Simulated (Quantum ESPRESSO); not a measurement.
## MgO (Periclase): pressure against volume, fitted and tested on a withheld row

The database entry behind the starting cell differs from later determinations by our own check (about 0.1 % long), so it need not match the best structure at ambient conditions.

System: MgO (Periclase), 1 Mg and 1 O in the cell, space group Fm-3m. From the study “MgO (Periclase): from strain to phonon shift”.

Method: DFT LDA, scalar-relativistic, plane waves, PseudoDojo norm-conserving pseudopotentials (Quantum ESPRESSO 7.5). Settings shared by all rows: cutoff 92 Ry, 12×12×12 k-mesh, fixed occupations, SCF threshold 1.00e-12 Ry.

Each row is one run; the cell is scaled evenly and the fractional positions agree within 0.0002.

Results; the value marked ? is withheld (times on 4 MPI ranks of Arm Neoverse V1, shared host):

```
volume (Å³/atom)  pressure (GPa)   time
          8.4609           12.10   10 s
          8.7309            5.58  7.9 s
           9.001           -0.01  8.2 s
           9.271               ?  9.3 s
           9.541           -8.91  8.4 s
```

**Question.** Choose a law, fit it, and give the withheld pressure (volume = 9.271 Å³/atom).

**Law.** The bulk modulus is B = −dP/d ln V, and it changes with volume, so the pressure is fitted as a parabola in u = ln(V/9.001). In symbols, P = c0 + c1 u + c2 u², with pressure in GPa.

**Fit.** Least squares on 4 rows gives c0 = -0.023426, c1 = -173.498 and c2 = 360.658.

```
volume (Å³/atom)          u  computed     fit  computed − fit
          8.4609   -0.06188     12.10  12.094           0.006
          8.7309  -0.030467      5.58   5.597          -0.017
           9.001          0     -0.01  -0.023           0.013
           9.541   0.058263     -8.91  -8.908          -0.002
```

At V = 9.001, where u = 0, the slope gives B = −dP/d ln V = 173 GPa. The fit crosses zero pressure at u = -1.4e-4, V = 9 Å³/atom.

**Prediction.** At volume = 9.271 Å³/atom, u = 0.029556, so the law predicts -4.836 GPa. The computed value is -4.80 GPa, 0.036 above the prediction (0.7 % of it). The row lies between fitted rows, so this is an interpolation.

[Host names and launcher messages were left out of these logs when they were recorded.]

[Logs are printed without paths, hosts, clocks, repeated set-up lines and the standing remarks that a program may print on its own settings, such as how far it seeks lower states.]

[Hosts, paths, dates, database ids (printed as entryN), source tags and the programs' standing remarks are cut or masked in the printed files.]
